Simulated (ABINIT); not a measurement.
# Be2C (Fm-3m): G0W0 in ABINIT against the screening cutoff in the self-energy

Wanted: the cheapest screening cutoff in the self-energy that holds the gap of Be2C (Fm-3m).

Calculated with ABINIT 10.8.3; PBE and many-body steps on it, plane waves.

This is a report of a sequence of runs, with most program output left out.

The database entry behind the starting cell differs from later determinations by our own check (0.1 to 0.3 % short, probably kX units), so it need not match the best structure at ambient conditions.

**1. Starting point**

Symmetry: Fm-3m, No. 225, cubic system. The conventional cell has a = 4.330 Å, b = 4.330 Å, c = 4.330 Å, α = 90.00°, β = 90.00°, γ = 90.00°. Be has 4 C at 1.87 Å nearest. C has 8 Be at 1.87 Å nearest. Farther neighbours are not listed.

The cell and positions come from the Crystallography Open Database and are kept as given unless a step says otherwise.

**2. Screening, 4×4×4 mesh, 66 bands, screening to 217.7 eV**

This step: ABINIT 10.8.3; RPA screening on PBE, plane waves, norm-conserving pseudopotentials.

The RPA dielectric matrix is built and inverted for each q.

The input, run.abi:

```
acell 3*1.0 Angstrom
rprim 
  -0.000000000000 2.165000000000 2.165000000000
  2.165000000000 0.000000000000 2.165000000000
  2.165000000000 2.165000000000 -0.000000000000
ntypat 2
znucl 4 6
natom 3
typat 1 1 2
xred 
  0.250000000000 0.250000000000 0.250000000000
  0.750000000000 0.750000000000 0.750000000000
  0.000000000000 0.000000000000 0.000000000000
pp_dirpath "pseudos"
pseudos "Be.upf, C.upf"
ecut 38
ngkpt 4 4 4
nshiftk 1
shiftk 0 0 0
kptopt 1
chksymbreak 0
istwfk *1
occopt 1
irdwfk 1
optdriver 3
nband 66
ecuteps 8
inclvkb 2
awtr 1
symchi 1
indata_prefix "in"
outdata_prefix "out"
tmpdata_prefix "tmp"
```

Command:

```
> OMP_NUM_THREADS=1 mpirun -n 4 abinit run.abi > log
```

Wall time 5.4 s (4 MPI ranks of Arm Neoverse V2, shared host); peak memory 0.44 GiB; 21 s of CPU time.

Numbers from this step:

```yaml
eps_infinity_with_local_fields_on_this_mesh_along_the_program_s_q_direction: 8.265
the_same_without_local_fields: 9.022
plasma_frequency: 28.55 eV
plane_waves_in_the_screening_matrix: 169
```

Local fields lower ε∞ by 8 %. On a Γ-centred mesh this coarse the value itself is usually too large, while a short band sum pulls it down.

**3. 0.8 Ha**

This step: G0W0 on PBE, plane waves, norm-conserving pseudopotentials.

run.abi, as its differences from that of step 2:

```diff
@@ -24,8 +24,17 @@
 irdwfk 1
-optdriver 3
+optdriver 4
 nband 66
-ecuteps 8
-inclvkb 2
-awtr 1
-symchi 1
+gwcalctyp 0
+ecutsigx 38
+symsigma 1
+nkptgw 2
+kptgw 
+  0.0000000000 0.0000000000 0.0000000000
+  0.5000000000 0.5000000000 0.0000000000
+bdgw 
+  4 9
+  5 8
+ecuteps 0.8
+irdscr 1
+ppmodel 1
 indata_prefix "in"
```

Run time: 1.8 s. Hardware: 4 MPI ranks; peak memory 0.12 GiB; 7 s of CPU time.

Numbers from this step:

| Property | Result |
| --- | --- |
| G0W0 gap on the points computed | 2.018 eV |
| starting gap on the mesh | 1.174 eV |
| k of the valence top | 0, 0, 0 |
| k of the conduction bottom | 0.5, 0.5, 0 |
| Z at the valence top | 0.866 |
| Z at the conduction bottom | 0.868 |
| least direct G0W0 gap on the computed points | 5.720 eV |

**4. 1.6 Ha**

run.abi, as its differences from that of step 3:

```diff
@@ -36,3 +36,3 @@
   5 8
-ecuteps 0.8
+ecuteps 1.6
 irdscr 1
```

It took 1.8 s on 4 MPI ranks; peak memory 0.12 GiB; 6.8 s of CPU time.

This step gave:

- G0W0 gap on the points computed: 1.481 eV
- starting gap on the mesh: 1.174 eV
- k of the valence top: 0, 0, 0
- k of the conduction bottom: 0.5, 0.5, 0
- Z at the valence top: 0.817
- Z at the conduction bottom: 0.832
- least direct G0W0 gap on the computed points: 4.961 eV

**5. 2.8 Ha**

The self-energy is evaluated for the states that the input lists, and the levels follow from it, in one-shot runs by the linearised quasiparticle equation.

run.abi, as its differences from that of step 4:

```diff
@@ -36,3 +36,3 @@
   5 8
-ecuteps 1.6
+ecuteps 2.8
 irdscr 1
```

It took 2 s on 4 MPI ranks; peak memory 0.12 GiB; 7.6 s of CPU time.

Numbers from this step:

```yaml
g0w0_gap_on_the_points_computed: 1.541 eV
starting_gap_on_the_mesh: 1.174 eV
k_of_the_valence_top: 0, 0, 0
k_of_the_conduction_bottom: 0.5, 0.5, 0
least_direct_g0w0_gap_on_the_computed_points: 4.991 eV
```

The gap on the mesh goes from 1.17 eV to 1.54 eV, a correction of +0.37 eV.

**6. 4 Ha**

run.abi, as its differences from that of step 5:

```diff
@@ -36,3 +36,3 @@
   5 8
-ecuteps 2.8
+ecuteps 4
 irdscr 1
```

Elapsed: 2.2 s, on 4 MPI ranks; peak memory 0.12 GiB.

This step gave:

```yaml
g0w0_gap_on_the_points_computed: 1.725 eV
starting_gap_on_the_mesh: 1.174 eV
k_of_the_valence_top: 0, 0, 0
k_of_the_conduction_bottom: 0.5, 0.5, 0
least_direct_g0w0_gap_on_the_computed_points: 5.125 eV
```

Against the run before, the gap moves by +0.184 eV.

**7. 6 Ha**

run.abi, as its differences from that of step 6:

```diff
@@ -36,3 +36,3 @@
   5 8
-ecuteps 4
+ecuteps 6
 irdscr 1
```

Wall time 2.8 s (4 MPI ranks); peak memory 0.12 GiB; 11 s of CPU time.

This step gave:

- G0W0 gap on the points computed: 1.765 eV
- starting gap on the mesh: 1.174 eV
- k of the valence top: 0, 0, 0
- k of the conduction bottom: 0.5, 0.5, 0
- least direct G0W0 gap on the computed points: 5.170 eV

Against the run before, the gap moves by +0.040 eV.

**8. 8 Ha**

run.abi, as its differences from that of step 7:

```diff
@@ -36,3 +36,3 @@
   5 8
-ecuteps 6
+ecuteps 8
 irdscr 1
```

It took 3.7 s on 4 MPI ranks; peak memory 0.48 GiB.

Numbers from this step:

```
G0W0 gap on the points computed              : 1.774 eV
starting gap on the mesh                     : 1.174 eV
k of the valence top                         : 0, 0, 0
k of the conduction bottom                   : 0.5, 0.5, 0
least direct G0W0 gap on the computed points : 5.186 eV
```

Against the run before, the gap moves by +0.009 eV.

**9. Side by side**

Times are wall times on 4 MPI ranks of Arm Neoverse V2, shared host, good to a factor of about two. A run's time includes the screening step that it read.

```csv
run,mesh,bands,screening cutoff (eV),DFT gap (eV),gap on the mesh (eV),direct (eV),ε∞ used,time
0.8 Ha,4×4×4,66,21.8,1.174,2.018,5.720,8.27,7.2 s
1.6 Ha,4×4×4,66,43.5,1.174,1.481,4.961,8.27,7.2 s
2.8 Ha,4×4×4,66,76.2,1.174,1.541,4.991,8.27,7.4 s
4 Ha,4×4×4,66,108.8,1.174,1.725,5.125,8.27,7.6 s
6 Ha,4×4×4,66,163.3,1.174,1.765,5.170,8.27,8.2 s
8 Ha,4×4×4,66,217.7,1.174,1.774,5.186,8.27,9.1 s
```

**10. Outcome**

- 0.8 Ha: 2.018 eV
- 1.6 Ha: 1.481 eV
- 2.8 Ha: 1.541 eV
- 4 Ha: 1.725 eV
- 6 Ha: 1.765 eV
- 8 Ha: 1.774 eV
- known limits: not at the basis limit; coarse k mesh

In words: The setting moved: screening cutoff in the self-energy. From 0.8 Ha to 8 Ha the gap moves by −0.24 eV, not steadily: it passes through 1.48 eV. It holds to 0.03 eV from 6 Ha on. Bands and screening cutoff are coupled, so a series along one setting does not show full convergence. Bands and cutoff are finite, so the gap is not at the basis limit. The miss can reach some tenths of an eV and take either sign; the mesh is an error of its own. In the G0W0 runs levels were corrected at 2 k points alone, so a gap called «on the mesh» is the least over those, and an edge elsewhere would be missed. The 4×4×4 mesh is coarse for this cell, which bears on the long-range parts of exchange and screening.

[Paths, hosts, dates, memory and timing lines, banners, echoed tables and standing remarks are left out of the program output.]

[Logs are printed without paths, hosts, clocks, repeated set-up lines and the standing remarks that a program may print on its own settings, such as how far it seeks lower states.]

[Runs of the session that timed out or met a known fault of the program may be left out.]

[Hosts, paths, dates, database ids (printed as entryN), source tags and the programs' standing remarks are cut or masked in the printed files.]

[G0W0 gaps are taken among the corrected bands and points alone; a level outside them can change the order at an edge.]

[Where the unnamed code stands beside ABINIT at settings called matched, ABINIT's density can come from a denser mesh and the files from another edition; pairs whose starting gaps differed by over 0.03 eV were left out, so agreement reads better than it is.]
